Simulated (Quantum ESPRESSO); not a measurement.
# Titanium (P6_3/mmc): phonons by level of theory, part 4 of 4

How much do the vibrations of Titanium (P6_3/mmc) move from one level of theory to another?

Quantum ESPRESSO 7.5; DFT LDA, scalar-relativistic, plane waves, PseudoDojo norm-conserving pseudopotentials.

So far, frequency from linear response (cm⁻¹): step 11 (check by a frozen phonon, PBE, PseudoDojo NC) 184; step 12 (mode 4) 132.

## (16) Zone-centre analysis, PBEsol, PseudoDojo NC

Level of this step: DFT PBEsol, scalar-relativistic, plane waves, PseudoDojo norm-conserving pseudopotentials (Quantum ESPRESSO).

Input file dynmat.in:

```
&INPUT
  fildyn = 'g.dyn'
  asr    = 'crystal'
  fileig = 'dynmat.eig'
/
```

Command:

```sh
$ dynmat.x -in dynmat.in > dynmat.out
```

Log:

```text
[banner, memory and clock lines left out]
Program DYNMAT v.7.5

     Reading Dynamical Matrix from file g.dyn
     ...Force constants read
     ...epsilon and Z* not read (not found on file)
     Acoustic Sum Rule: || Z*(ASR) - Z*(orig)|| =    0.000000E+00
     Acoustic Sum Rule: ||dyn(ASR) - dyn(orig)||=    6.928376E-06
     A direction for q was not specified:TO-LO splitting will be absent

     Polarizability (A^3 units)
     multiply by 1.000000 for Clausius-Mossotti correction
         0.000000    0.000000    0.000000
         0.000000    0.000000    0.000000
         0.000000    0.000000    0.000000

     IR activities are in (D/A)^2/amu units

# mode   [cm-1]    [THz]      IR
    1      0.00    0.0000    0.0000
    2      0.00    0.0000    0.0000
    3      0.00    0.0000    0.0000
    4    127.16    3.8120    0.0000
    5    127.16    3.8120    0.0000
    6    197.63    5.9248    0.0000
```

It took 0.74 s on 1 thread of Intel Xeon at 2.50GHz (Skylake/Cascade Lake), shared host.

Unit eigenvectors of the mass-weighted matrix after the sum rule; no LO-TO term. Modes at Γ:

| mode | frequency (cm⁻¹) | symmetry |
| --- | --- | --- |
| 1 | 0.0 | acoustic |
| 2 | 0.0 | acoustic |
| 3 | 0.0 | acoustic |
| 4 | 127.2 | E2g |
| 5 | 127.2 | E2g |
| 6 | 197.6 | B1g |

Displacements in mode 4 (127.2 cm⁻¹), the largest set to 1:
```
Ti1  0.00  1.00  0.00
Ti2  0.00 -1.00  0.00
```

Displacements in mode 6 (197.6 cm⁻¹), the largest set to 1:
```
Ti1  0.00  0.00  1.00
Ti2  0.00  0.00 -1.00
```

With PBEsol and PseudoDojo NC the highest optical mode lies at 198 cm⁻¹, -6.0 % from the first level, in a cell 3.9 % larger.

## (17) Check by a frozen phonon, PBEsol, PseudoDojo NC

The atoms are moved along one mode, by 0.015 Å at most in any Cartesian component, and the restoring forces give its frequency without the response code: a check of the response kernel of this functional.

Input file frozen.in:

```
&CONTROL
  calculation = 'scf'
  prefix      = 'x'
  outdir      = './tmp'
  pseudo_dir  = './pseudo'
  tprnfor     = .true.
/
&SYSTEM
  ibrav       = 4
  celldm(1)   = 5.48553732
  celldm(3)   = 1.57981953
  nat         = 2
  ntyp        = 1
  ecutwfc     = 84.0
  occupations = 'smearing'
  smearing    = 'mv'
  degauss     = 0.02
/
&ELECTRONS
  conv_thr         = 1.0d-11
  mixing_beta      = 0.7
  electron_maxstep = 100
/
ATOMIC_SPECIES
 Ti     47.8670  Ti.upf
ATOMIC_POSITIONS crystal
 Ti     0.333333333   0.666666667   0.253270871
 Ti     0.666666667   0.333333333   0.746729129
K_POINTS automatic
 16 16 8 0 0 0
```

Command:

```sh
$ OMP_NUM_THREADS=1 mpirun -n 4 pw.x -nk 4 -in frozen.in > frozen.out
```

Log:

```text
[banners, grids, parts of the stress and lines that vanish by symmetry left out]
[banner, memory and clock lines left out]
Program PWSCF v.7.5

[...]
kinetic-energy cutoff     =      84.0000  Ry
     charge density cutoff     =     336.0000  Ry
     scf convergence threshold =      1.0E-11
[...]
Exchange-correlation= PBESOL
                           (   1   4  10   8   0   0   0)
[...]
12 Sym. Ops., with inversion, found
[...]
number of k points=   213  Marzari-Vanderbilt smearing, width (Ry)=  0.0200
[...]
End of self-consistent calculation
[...]
the Fermi energy is    13.8649 ev
!    total energy              =    -237.20276141 Ry
[...]
convergence has been achieved in  12 iterations
[...]
atom    1 type  1   force =    -0.00000000   -0.00000000   -0.00408787
     atom    2 type  1   force =     0.00000000    0.00000000    0.00408787
     Total force =     0.005781     Total SCF correction =     0.000004

     XML data file, charge density, pseudopotentials, collected wavefunctions
```

The job ended after 2 min (4 MPI ranks).

Read from the output:

| Item | Value |
| --- | --- |
| frequency from the forces | 199.5 cm⁻¹ |
| frequency from linear response | 197.6 cm⁻¹ |

The forces give 199.5 cm⁻¹ against 197.6 cm⁻¹ from linear response after the sum rule.

## (18) Check by a frozen phonon, PBEsol, PseudoDojo NC

The atoms are moved along one mode, by 0.015 Å at most in any Cartesian component, and the restoring forces give its frequency without the response code: a check of the response kernel of this functional.

Changes to frozen.in since step 17:

```diff
@@ -26,4 +26,4 @@
 ATOMIC_POSITIONS crystal
- Ti     0.333333333   0.666666667   0.253270871
- Ti     0.666666667   0.333333333   0.746729129
+ Ti     0.336316725   0.672633451   0.250000000
+ Ti     0.663683275   0.327366549   0.750000000
 K_POINTS automatic
```

Log:

```text
[banners, grids, parts of the stress and lines that vanish by symmetry left out]
[banner, memory and clock lines left out]
Program PWSCF v.7.5

[...]
kinetic-energy cutoff     =      84.0000  Ry
     charge density cutoff     =     336.0000  Ry
     scf convergence threshold =      1.0E-11
[...]
Exchange-correlation= PBESOL
                           (   1   4  10   8   0   0   0)
[...]
8 Sym. Ops., with inversion, found ( 4 have fractional translation)
[...]
number of k points=   365  Marzari-Vanderbilt smearing, width (Ry)=  0.0200
[...]
c_bands:  2 eigenvalues not converged
[...]
End of self-consistent calculation
[...]
the Fermi energy is    13.8637 ev
!    total energy              =    -237.20282886 Ry
[...]
convergence has been achieved in  12 iterations
[...]
atom    1 type  1   force =     0.00000000   -0.00167444    0.00000000
     atom    2 type  1   force =     0.00000000    0.00167444    0.00000000
     Total force =     0.002368     Total SCF correction =     0.000000

     XML data file, charge density, pseudopotentials, collected wavefunctions
```

Wall time 3 min (4 MPI ranks).

Read from the output:

- frequency from the forces: 127.7 cm⁻¹
- frequency from linear response: 127.2 cm⁻¹

The forces give 127.7 cm⁻¹ against 127.2 cm⁻¹ from linear response after the sum rule.

## (19) All levels side by side

Crystal sum rule. Levels:

| functional | potentials | ecutwfc (Ry) | k mesh | volume (Å³/atom) | pressure (GPa) | gap (eV) | optical mode 1 (cm⁻¹) | optical mode 2 (cm⁻¹) | optical mode 3 (cm⁻¹) | mean ε∞ | CPU time (s) |
| --- | --- | --- | --- | --- | --- | --- | --- | --- | --- | --- | --- |
| LDA | PseudoDojo norm-conserving | 84 | 16x16x8 | 16.11 | 0.01 | 0 | 115.3 | 115.3 | 210.3 | – | 3249 |
| PBE | PseudoDojo norm-conserving | 84 | 16x16x8 | 17.4 | -0.01 | 0 | 132.2 | 132.2 | 184.4 | – | 5916 |
| PBEsol | PseudoDojo norm-conserving | 84 | 16x16x8 | 16.73 | -0.01 | 0 | 127.2 | 127.2 | 197.6 | – | 4833 |

## (20) Results

- space group after relaxation: P6_3/mmc
- volume per atom: 16.1 Å³
- highest optical zone-centre mode (no LO-TO term): 210.3 cm⁻¹
- lowest optical zone-centre mode: 115.3 cm⁻¹
- imaginary optical modes at the zone centre, first level (no q mesh in this session): none
- highest listed optical mode, LDA with PseudoDojo NC: 210.3 cm⁻¹
- highest listed optical mode, PBE with PseudoDojo NC: 184.4 cm⁻¹
- highest listed optical mode, PBEsol with PseudoDojo NC: 197.6 cm⁻¹

Counted from their means, the levels span 7.7 % in volume and 13.1 % in the highest listed mode. Levels with a larger cell give a softer mode. At the LDA level the optical modes of Titanium (P6_3/mmc) at the zone centre run from 115 to 210 cm⁻¹. These are harmonic frequencies at zero temperature: anharmonic shifts and linewidths and thermal expansion are left out. In a metal the frequencies hang on the k mesh and the smearing, most of all near Kohn anomalies.

[Host names and launcher messages were left out of these logs when they were recorded.]

[Logs are printed without paths, hosts, clocks, repeated set-up lines and the standing remarks that a program may print on its own settings, such as how far it seeks lower states.]

[Hosts, paths, dates, database ids (printed as entryN), source tags and the programs' standing remarks are cut or masked in the printed files.]
